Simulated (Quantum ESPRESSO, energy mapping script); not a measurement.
# MnSe: exchange couplings from total energies, part 2 of 3

Wanted: the magnetic order of MnSe, its couplings and an estimate of its ordering temperature, by PBE+U (4 eV), QE, GBRV.

PBE with U = 4 eV on Mn d, ortho-atomic projectors; plane waves, U on orthogonalised atomic orbitals unless named otherwise, collinear spin, no spin–orbit coupling.

So far. Step 3 (Order 1: parallel, cell A of 4 atoms): The run ends ferromagnetic.

The database entry behind the starting cell is an old determination (1938), so it need not match the best structure at ambient conditions.

**4. Order 2: compensated +−, cell A of 4 atoms**

Level of this step: PBE with U = 4 eV on Mn d, ortho-atomic projectors, GBRV potentials (Quantum ESPRESSO).

This order reverses 6 of the 12 neighbours at 4.12 Å, 6 of the 6 neighbours at 5.82 Å and 12 of the 24 neighbours at 7.13 Å, counted for an average magnetic atom.

Input file pw.in:

```
&control
  calculation = 'scf'
  prefix = 'pw'
  outdir = './tmp/'
  pseudo_dir = './pseudo/'
  verbosity = 'low'
/
&system
  ibrav = 0
  nat = 4
  ntyp = 3
  ecutwfc = 45
  ecutrho = 360
  nbnd = 33
  occupations = 'smearing'
  smearing = 'fd'
  degauss = 0.00367493
  nspin = 2
  starting_magnetization(1) = 0.3000
  starting_magnetization(2) = -0.3000
/
&electrons
  conv_thr = 1.0e-08
  electron_maxstep = 120
  mixing_beta = 0.3
  mixing_mode = 'plain'
/
ATOMIC_SPECIES
  Mn1 54.9380 Mn.upf
  Mn2 54.9380 Mn.upf
  Se 78.9710 Se.upf
CELL_PARAMETERS angstrom
  0.00000000 -2.91000000 -2.91000000
  -2.91000000 0.00000000 -2.91000000
  2.91000000 2.91000000 -5.82000000
ATOMIC_POSITIONS crystal
  Mn1 0.50000000 0.50000000 0.50000000
  Mn2 0.00000000 0.00000000 0.00000000
  Se 0.12500000 0.12500000 0.62500000
  Se 0.62500000 0.62500000 0.12500000
K_POINTS automatic
  6 6 6 0 0 0
HUBBARD {ortho-atomic}
U Mn1-3d 4
U Mn2-3d 4
```

Started as:

```bash
$ OMP_NUM_THREADS=1 mpirun -n 8 pw.x -nk 8 -in pw.in > pw.out
```

What it wrote:

```text
[banner, memory and clock lines left out]
Program PWSCF v.7.5 starts
[...]
unit-cell volume          =     665.1745 (a.u.)^3
     number of atoms/cell      =            4
[...]
number of electrons       =        42.00
     number of Kohn-Sham states=           33
     kinetic-energy cutoff     =      45.0000  Ry
     charge density cutoff     =     360.0000  Ry
     scf convergence threshold =      1.0E-08
[...]
Exchange-correlation= SLA  PW   PBE  PBE
[...]
Hubbard projectors: ortho-atomic
     Hubbard parameters of DFT+U (Dudarev formulation) in eV:
[...]
atomic species   magnetization
[...]
6 Sym. Ops. (no inversion) found
[...]
number of k points=    32  Fermi-Dirac smearing, width (Ry)=  0.0037
[...]
Number of occupied Hubbard levels =   10.0000
     Atomic wfc used for Hubbard projectors are orthogonalized
[...]
iteration #  1     ecut=    45.00 Ry     beta= 0.30
[...]
Number of occupied Hubbard levels =    9.9905
     total energy              =    -509.44128296 Ry
     estimated scf accuracy    <       0.96482463 Ry
     total magnetization       =     0.00 Bohr mag/cell
     absolute magnetization    =     9.68 Bohr mag/cell
     iteration #  2     ecut=    45.00 Ry     beta= 0.30
[...]
total energy              =    -509.60791403 Ry
     estimated scf accuracy    <       0.04677006 Ry
     total magnetization       =    -0.00 Bohr mag/cell
     absolute magnetization    =     9.72 Bohr mag/cell
     iteration #  3     ecut=    45.00 Ry     beta= 0.30
[...]
total energy              =    -509.62523011 Ry
     estimated scf accuracy    <       0.01997084 Ry
     total magnetization       =    -0.00 Bohr mag/cell
     absolute magnetization    =     9.70 Bohr mag/cell
[...]
total energy              =    -509.62796557 Ry
[...]
iteration # 11     ecut=    45.00 Ry     beta= 0.30
[...]
total energy              =    -509.62796559 Ry
     estimated scf accuracy    <       0.00000009 Ry
     total magnetization       =    -0.00 Bohr mag/cell
     absolute magnetization    =     9.75 Bohr mag/cell
     iteration # 12     ecut=    45.00 Ry     beta= 0.30
[...]
Magnetic moment per site  (integrated on atomic sphere of radius R)
     atom   1 (R=0.253)  charge= 13.0690  magn=  4.3731
     atom   2 (R=0.253)  charge= 13.0693  magn= -4.3733
     atom   3 (R=0.253)  charge=  3.8958  magn=  0.0101
[...]
4.6200   4.6200   5.6879   6.3513   6.3513   8.1763   9.5911   9.5911
[...]
13.8243
          k = 0.0589 0.0589-0.0589 (  3396 PWs)   bands (ev):
[...]
13.8956
          k = 0.1179 0.1179-0.1179 (  3399 PWs)   bands (ev):
[...]
14.0797
          k =-0.1768-0.1768 0.1768 (  3370 PWs)   bands (ev):
[...]
k =-0.1768 0.0589-0.0589 (  3417 PWs)   bands (ev):
[...]
k =-0.1179 0.1179-0.1179 (  3400 PWs)   bands (ev):
[...]
k =-0.0589 0.1768-0.1768 (  3398 PWs)   bands (ev):
[...]
k =-0.3536-0.1179 0.1179 (  3396 PWs)   bands (ev):
[...]
k =-0.2946-0.0589 0.0589 (  3392 PWs)   bands (ev):
[...]
k = 0.5303-0.1768 0.1768 (  3384 PWs)   bands (ev):
[...]
k = 0.5893-0.1179 0.1179 (  3376 PWs)   bands (ev):
[...]
k = 0.6482-0.0589 0.0589 (  3404 PWs)   bands (ev):
[...]
[... cut ...]
[...]
k = 0.5303-0.4125-0.0589 (  3390 PWs)   bands (ev):
[...]
------ SPIN DOWN ----------
          k = 0.0000 0.0000-0.0000 (  3381 PWs)   bands (ev):
[...]
k = 0.0589 0.0589-0.0589 (  3396 PWs)   bands (ev):
[...]
k = 0.1179 0.1179-0.1179 (  3399 PWs)   bands (ev):
[...]
k =-0.4714-0.0000 0.0000 (  3398 PWs)   bands (ev):
[...]
k =-0.4125 0.0589-0.0589 (  3399 PWs)   bands (ev):
[...]
k =-0.2946-0.0589-0.1768 (  3387 PWs)   bands (ev):
[...]
k =-0.2357 0.0000-0.2357 (  3396 PWs)   bands (ev):
[...]
k =-0.4714-0.2357 0.0000 (  3390 PWs)   bands (ev):
[...]
k =-0.4125-0.1768-0.0589 (  3384 PWs)   bands (ev):
[...]
k = 0.5303-0.4125 0.1768 (  3388 PWs)   bands (ev):
[...]
k = 0.4714-0.4714 0.0000 (  3398 PWs)   bands (ev):
[...]
15.3515
          k = 0.5303-0.4125-0.0589 (  3390 PWs)   bands (ev):
[...]
2.7823   3.4798   3.8959   4.6353   4.7503   8.7333   9.1983   9.5753
     9.7557  10.1404  11.7700  11.9440  12.7892  13.3275  14.3229  14.5430
    15.3855
     the Fermi energy is     7.3292 ev
!    total energy              =    -509.62796563 Ry
     estimated scf accuracy    <          7.8E-09 Ry
     smearing contrib. (-TS)   =      -0.00000000 Ry
     internal energy E=F+TS    =    -509.62796563 Ry
     The total energy is F=E-TS. E is the sum of the following terms:
     one-electron contribution =    -326.55408144 Ry
     hartree contribution      =     173.66647582 Ry
     xc contribution           =    -112.97613089 Ry
     ewald contribution        =    -243.85749284 Ry
     Hubbard energy            =       0.09326371 Ry
     total magnetization       =    -0.00 Bohr mag/cell
     absolute magnetization    =     9.75 Bohr mag/cell
     convergence has been achieved in  12 iterations
```

It took 26 s on 8 MPI ranks of Intel Xeon Platinum 8559C (Emerald Rapids), shared host; peak memory 1.3 GiB.

Spin moment in the sphere by atom:

```
atom  spin moment in the sphere (μB)
 Mn1                            4.37
 Mn2                           -4.37
 Se3                            0.01
 Se4                           -0.01
```

The run ends antiferromagnetic, 62.40 meV a magnetic atom below the parallel order of its cell.

**5. Run 3 (parallel; cell B, 4 atoms)**

A new cell needs its own zero of energy.

This run holds the same structure in another cell (c 7.128 → 5.820 Å, α 73.2 → 90.0°, β 73.2 → 90.0°, γ 60.0 → 90.0°).

Input file pw.in:

```
&control
  calculation = 'scf'
  prefix = 'pw'
  outdir = './tmp/'
  pseudo_dir = './pseudo/'
  verbosity = 'low'
/
&system
  ibrav = 0
  nat = 4
  ntyp = 2
  ecutwfc = 45
  ecutrho = 360
  nbnd = 38
  occupations = 'smearing'
  smearing = 'fd'
  degauss = 0.00367493
  nspin = 2
  starting_magnetization(1) = 0.3000
/
&electrons
  conv_thr = 1.0e-08
  electron_maxstep = 120
  mixing_beta = 0.3
  mixing_mode = 'plain'
/
ATOMIC_SPECIES
  Mn 54.9380 Mn.upf
  Se 78.9710 Se.upf
CELL_PARAMETERS angstrom
  0.00000000 -2.91000000 -2.91000000
  0.00000000 2.91000000 -2.91000000
  5.82000000 0.00000000 0.00000000
ATOMIC_POSITIONS crystal
  Mn 0.50000000 0.50000000 0.50000000
  Mn 0.00000000 0.00000000 0.00000000
  Se 0.00000000 0.50000000 0.75000000
  Se 0.50000000 0.00000000 0.25000000
K_POINTS automatic
  5 5 4 0 0 0
HUBBARD {ortho-atomic}
U Mn-3d 4
```

What it wrote:

```text
[banner, memory and clock lines left out]
Program PWSCF v.7.5 starts
[...]
unit-cell volume          =     665.1745 (a.u.)^3
     number of atoms/cell      =            4
[...]
number of electrons       =        42.00
     number of Kohn-Sham states=           38
     kinetic-energy cutoff     =      45.0000  Ry
     charge density cutoff     =     360.0000  Ry
[...]
The total energy is F=E-TS. E is the sum of the following terms:
     one-electron contribution =    -326.43977942 Ry
     hartree contribution      =     173.59378309 Ry
     xc contribution           =    -112.99765752 Ry
     ewald contribution        =    -243.85749284 Ry
     Hubbard energy            =       0.08259006 Ry
     total magnetization       =    10.00 Bohr mag/cell
     absolute magnetization    =    10.00 Bohr mag/cell
     convergence has been achieved in  11 iterations
[key lines of the parts left out:]
!    total energy              =    -509.61855691 Ry
the Fermi energy is     7.4045 ev
```

Wall time 16 s (8 MPI ranks); peak memory 1.1 GiB; 2.1 min of CPU time.

The run ends ferromagnetic. For each magnetic atom its energy differs from the parallel run of the first cell by 1.60 meV, an error that one common reference would have brought in.

**6. Run 4 (compensated +−; cell B, 4 atoms)**

This order reverses 8 of the 12 neighbours at 4.12 Å, 0 of the 6 neighbours at 5.82 Å and 16 of the 24 neighbours at 7.13 Å, counted for an average magnetic atom.

pw.in, as its differences from that of step 5:

```diff
@@ -10,6 +10,6 @@
   nat = 4
-  ntyp = 2
+  ntyp = 3
   ecutwfc = 45
   ecutrho = 360
-  nbnd = 38
+  nbnd = 33
   occupations = 'smearing'
@@ -19,2 +19,3 @@
   starting_magnetization(1) = 0.3000
+  starting_magnetization(2) = -0.3000
 /
@@ -27,3 +28,4 @@
 ATOMIC_SPECIES
-  Mn 54.9380 Mn.upf
+  Mn1 54.9380 Mn.upf
+  Mn2 54.9380 Mn.upf
   Se 78.9710 Se.upf
@@ -34,4 +36,4 @@
 ATOMIC_POSITIONS crystal
-  Mn 0.50000000 0.50000000 0.50000000
-  Mn 0.00000000 0.00000000 0.00000000
+  Mn1 0.50000000 0.50000000 0.50000000
+  Mn2 0.00000000 0.00000000 0.00000000
   Se 0.00000000 0.50000000 0.75000000
@@ -41,2 +43,3 @@
 HUBBARD {ortho-atomic}
-U Mn-3d 4
+U Mn1-3d 4
+U Mn2-3d 4
```

What it wrote:

```text
[banner, memory and clock lines left out]
Program PWSCF v.7.5 starts
[...]
unit-cell volume          =     665.1745 (a.u.)^3
     number of atoms/cell      =            4
[...]
number of electrons       =        42.00
     number of Kohn-Sham states=           33
     kinetic-energy cutoff     =      45.0000  Ry
     charge density cutoff     =     360.0000  Ry
[...]
The total energy is F=E-TS. E is the sum of the following terms:
     one-electron contribution =    -326.59334912 Ry
     hartree contribution      =     173.69455517 Ry
     xc contribution           =    -112.97069724 Ry
     ewald contribution        =    -243.85749284 Ry
     Hubbard energy            =       0.09645610 Ry
     total magnetization       =     0.00 Bohr mag/cell
     absolute magnetization    =     9.68 Bohr mag/cell
     convergence has been achieved in  12 iterations
[key lines of the parts left out:]
!    total energy              =    -509.63052792 Ry
the Fermi energy is     7.0155 ev
```

Elapsed: 16 s, on 8 MPI ranks; peak memory 1.2 GiB.

The run ends antiferromagnetic, 81.44 meV a magnetic atom below the parallel order of its cell.

**7. Run 5 (parallel; cell C, 6 atoms)**

A new cell needs its own zero of energy.

Input file pw.in:

```
&control
  calculation = 'scf'
  prefix = 'pw'
  outdir = './tmp/'
  pseudo_dir = './pseudo/'
  verbosity = 'low'
/
&system
  ibrav = 0
  nat = 6
  ntyp = 2
  ecutwfc = 45
  ecutrho = 360
  nbnd = 54
  occupations = 'smearing'
  smearing = 'fd'
  degauss = 0.00367493
  nspin = 2
  starting_magnetization(1) = 0.3000
/
&electrons
  conv_thr = 1.5e-08
  electron_maxstep = 120
  mixing_beta = 0.3
  mixing_mode = 'plain'
/
ATOMIC_SPECIES
  Mn 54.9380 Mn.upf
  Se 78.9710 Se.upf
CELL_PARAMETERS angstrom
  0.00000000 2.91000000 2.91000000
  0.00000000 2.91000000 -2.91000000
  -8.73000000 -2.91000000 0.00000000
ATOMIC_POSITIONS crystal
  Mn 0.00000000 0.00000000 0.00000000
  Mn 0.33333333 0.33333333 0.66666667
  Mn 0.66666667 0.66666667 0.33333333
  Se 0.41666667 0.91666667 0.83333333
  Se 0.75000000 0.25000000 0.50000000
  Se 0.08333333 0.58333333 0.16666667
K_POINTS automatic
  5 5 5 0 0 0
HUBBARD {ortho-atomic}
U Mn-3d 4
```

What it wrote:

```text
[banner, memory and clock lines left out]
Program PWSCF v.7.5 starts
[...]
unit-cell volume          =     997.7617 (a.u.)^3
     number of atoms/cell      =            6
[...]
number of electrons       =        63.00
     number of Kohn-Sham states=           54
     kinetic-energy cutoff     =      45.0000  Ry
     charge density cutoff     =     360.0000  Ry
[...]
The total energy is F=E-TS. E is the sum of the following terms:
     one-electron contribution =    -489.65783230 Ry
     hartree contribution      =     260.38832180 Ry
     xc contribution           =    -169.49604414 Ry
     ewald contribution        =    -365.78623925 Ry
     Hubbard energy            =       0.12390019 Ry
     total magnetization       =    15.00 Bohr mag/cell
     absolute magnetization    =    15.00 Bohr mag/cell
     convergence has been achieved in  11 iterations
[key lines of the parts left out:]
!    total energy              =    -764.42789394 Ry
the Fermi energy is     7.4062 ev
```

It took 36 s on 8 MPI ranks; peak memory 1.5 GiB; 4.8 min of CPU time.

The run ends ferromagnetic. For each magnetic atom its energy differs from the parallel run of the first cell by 1.34 meV, an error that one common reference would have brought in.

**8. Run 6 (uncompensated ++−; cell C, 6 atoms)**

This order reverses 5.33 of the 12 neighbours at 4.12 Å, 1.33 of the 6 neighbours at 5.82 Å and 16 of the 24 neighbours at 7.13 Å, counted for an average magnetic atom.

pw.in, as its differences from that of step 7:

```diff
@@ -10,6 +10,6 @@
   nat = 6
-  ntyp = 2
+  ntyp = 3
   ecutwfc = 45
   ecutrho = 360
-  nbnd = 54
+  nbnd = 49
   occupations = 'smearing'
@@ -19,2 +19,3 @@
   starting_magnetization(1) = 0.3000
+  starting_magnetization(2) = -0.3000
 /
@@ -27,3 +28,4 @@
 ATOMIC_SPECIES
-  Mn 54.9380 Mn.upf
+  Mn1 54.9380 Mn.upf
+  Mn2 54.9380 Mn.upf
   Se 78.9710 Se.upf
@@ -34,5 +36,5 @@
 ATOMIC_POSITIONS crystal
-  Mn 0.00000000 0.00000000 0.00000000
-  Mn 0.33333333 0.33333333 0.66666667
-  Mn 0.66666667 0.66666667 0.33333333
+  Mn1 0.00000000 0.00000000 0.00000000
+  Mn1 0.33333333 0.33333333 0.66666667
+  Mn2 0.66666667 0.66666667 0.33333333
   Se 0.41666667 0.91666667 0.83333333
@@ -43,2 +45,3 @@
 HUBBARD {ortho-atomic}
-U Mn-3d 4
+U Mn1-3d 4
+U Mn2-3d 4
```

What it wrote:

```text
[banner, memory and clock lines left out]
Program PWSCF v.7.5 starts
[...]
unit-cell volume          =     997.7617 (a.u.)^3
     number of atoms/cell      =            6
[...]
number of electrons       =        63.00
     number of Kohn-Sham states=           49
     kinetic-energy cutoff     =      45.0000  Ry
     charge density cutoff     =     360.0000  Ry
[...]
The total energy is F=E-TS. E is the sum of the following terms:
     one-electron contribution =    -489.82196138 Ry
     hartree contribution      =     260.49750999 Ry
     xc contribution           =    -169.46799800 Ry
     ewald contribution        =    -365.78623925 Ry
     Hubbard energy            =       0.13846463 Ry
     total magnetization       =     5.00 Bohr mag/cell
     absolute magnetization    =    14.64 Bohr mag/cell
     convergence has been achieved in  12 iterations
[key lines of the parts left out:]
!    total energy              =    -764.44022401 Ry
the Fermi energy is     7.2399 ev
```

It took 41 s on 8 MPI ranks; peak memory 1.4 GiB.

The run ends ferrimagnetic, 55.92 meV a magnetic atom below the parallel order of its cell.

**9. Parallel start in cell D (6 atoms)**

The parallel order again, as the reference for this cell.

This run holds the same structure in another cell (b 4.115 → 5.820 Å, c 9.202 → 7.128 Å, α 102.9 → 114.1°, β 102.9 → 106.8°).

Input file pw.in:

```
&control
  calculation = 'scf'
  prefix = 'pw'
  outdir = './tmp/'
  pseudo_dir = './pseudo/'
  verbosity = 'low'
/
&system
  ibrav = 0
  nat = 6
  ntyp = 2
  ecutwfc = 45
  ecutrho = 360
  nbnd = 54
  occupations = 'smearing'
  smearing = 'fd'
  degauss = 0.00367493
  nspin = 2
  starting_magnetization(1) = 0.3000
/
&electrons
  conv_thr = 1.5e-08
  electron_maxstep = 120
  mixing_beta = 0.3
  mixing_mode = 'plain'
/
ATOMIC_SPECIES
  Mn 54.9380 Mn.upf
  Se 78.9710 Se.upf
CELL_PARAMETERS angstrom
  0.00000000 -2.91000000 -2.91000000
  -5.82000000 0.00000000 0.00000000
  2.91000000 5.82000000 -2.91000000
ATOMIC_POSITIONS crystal
  Mn 0.66666667 0.66666667 0.33333333
  Mn 0.33333333 0.33333333 0.66666667
  Mn 0.00000000 0.00000000 0.00000000
  Se 0.16666667 0.41666667 0.33333333
  Se 0.83333333 0.08333333 0.66666667
  Se 0.50000000 0.75000000 0.00000000
K_POINTS automatic
  6 6 6 0 0 0
HUBBARD {ortho-atomic}
U Mn-3d 4
```

What it wrote:

```text
[banner, memory and clock lines left out]
Program PWSCF v.7.5 starts
[...]
unit-cell volume          =     997.7617 (a.u.)^3
     number of atoms/cell      =            6
[...]
number of electrons       =        63.00
     number of Kohn-Sham states=           54
     kinetic-energy cutoff     =      45.0000  Ry
     charge density cutoff     =     360.0000  Ry
[...]
The total energy is F=E-TS. E is the sum of the following terms:
     one-electron contribution =    -489.65424701 Ry
     hartree contribution      =     260.38305728 Ry
     xc contribution           =    -169.49481786 Ry
     ewald contribution        =    -365.78623925 Ry
     Hubbard energy            =       0.12388708 Ry
     total magnetization       =    15.00 Bohr mag/cell
     absolute magnetization    =    15.00 Bohr mag/cell
     convergence has been achieved in  11 iterations
[key lines of the parts left out:]
!    total energy              =    -764.42835993 Ry
the Fermi energy is     7.4094 ev
```

Elapsed: 74 s, on 8 MPI ranks; peak memory 1.8 GiB; 9.8 min of CPU time.

The run ends ferromagnetic. For each magnetic atom its energy differs from the parallel run of the first cell by -0.78 meV, an error that one common reference would have brought in.

**10. Run 8 (uncompensated ++−; cell D, 6 atoms)**

This order reverses 6.67 of the 12 neighbours at 4.12 Å, 2.67 of the 6 neighbours at 5.82 Å and 8 of the 24 neighbours at 7.13 Å, counted for an average magnetic atom.

pw.in, as its differences from that of step 9:

```diff
@@ -10,6 +10,6 @@
   nat = 6
-  ntyp = 2
+  ntyp = 3
   ecutwfc = 45
   ecutrho = 360
-  nbnd = 54
+  nbnd = 49
   occupations = 'smearing'
@@ -19,2 +19,3 @@
   starting_magnetization(1) = 0.3000
+  starting_magnetization(2) = -0.3000
 /
@@ -27,3 +28,4 @@
 ATOMIC_SPECIES
-  Mn 54.9380 Mn.upf
+  Mn1 54.9380 Mn.upf
+  Mn2 54.9380 Mn.upf
   Se 78.9710 Se.upf
@@ -34,5 +36,5 @@
 ATOMIC_POSITIONS crystal
-  Mn 0.66666667 0.66666667 0.33333333
-  Mn 0.33333333 0.33333333 0.66666667
-  Mn 0.00000000 0.00000000 0.00000000
+  Mn1 0.66666667 0.66666667 0.33333333
+  Mn1 0.33333333 0.33333333 0.66666667
+  Mn2 0.00000000 0.00000000 0.00000000
   Se 0.16666667 0.41666667 0.33333333
@@ -43,2 +45,3 @@
 HUBBARD {ortho-atomic}
-U Mn-3d 4
+U Mn1-3d 4
+U Mn2-3d 4
```

What it wrote:

```text
[banner, memory and clock lines left out]
Program PWSCF v.7.5 starts
[...]
unit-cell volume          =     997.7617 (a.u.)^3
     number of atoms/cell      =            6
[...]
number of electrons       =        63.00
     number of Kohn-Sham states=           49
     kinetic-energy cutoff     =      45.0000  Ry
     charge density cutoff     =     360.0000  Ry
[...]
The total energy is F=E-TS. E is the sum of the following terms:
     one-electron contribution =    -489.85565486 Ry
     hartree contribution      =     260.51660840 Ry
     xc contribution           =    -169.46017575 Ry
     ewald contribution        =    -365.78623925 Ry
     Hubbard energy            =       0.14182961 Ry
     total magnetization       =     5.00 Bohr mag/cell
     absolute magnetization    =    14.57 Bohr mag/cell
     convergence has been achieved in  10 iterations
[key lines of the parts left out:]
!    total energy              =    -764.44363185 Ry
the Fermi energy is     7.2514 ev
```

Elapsed: 67 s, on 8 MPI ranks; peak memory 1.9 GiB; 8.9 min of CPU time.

The run ends ferrimagnetic, 69.26 meV a magnetic atom below the parallel order of its cell.

(Part 2 of 3 ends here.)

[Logs and program files are shortened in this print: banners, set-up blocks, solver, clock and traceback lines can be left out without a mark of their own.]

[Logs are printed without paths, hosts, clocks, repeated set-up lines and the standing remarks that a program may print on its own settings, such as how far it seeks lower states.]

[Hosts, paths, dates, database ids (printed as entryN), source tags and the programs' standing remarks are cut or masked in the printed files.]

[Where a cell is said to come from a database of computed structures, the database is the Materials Project.]
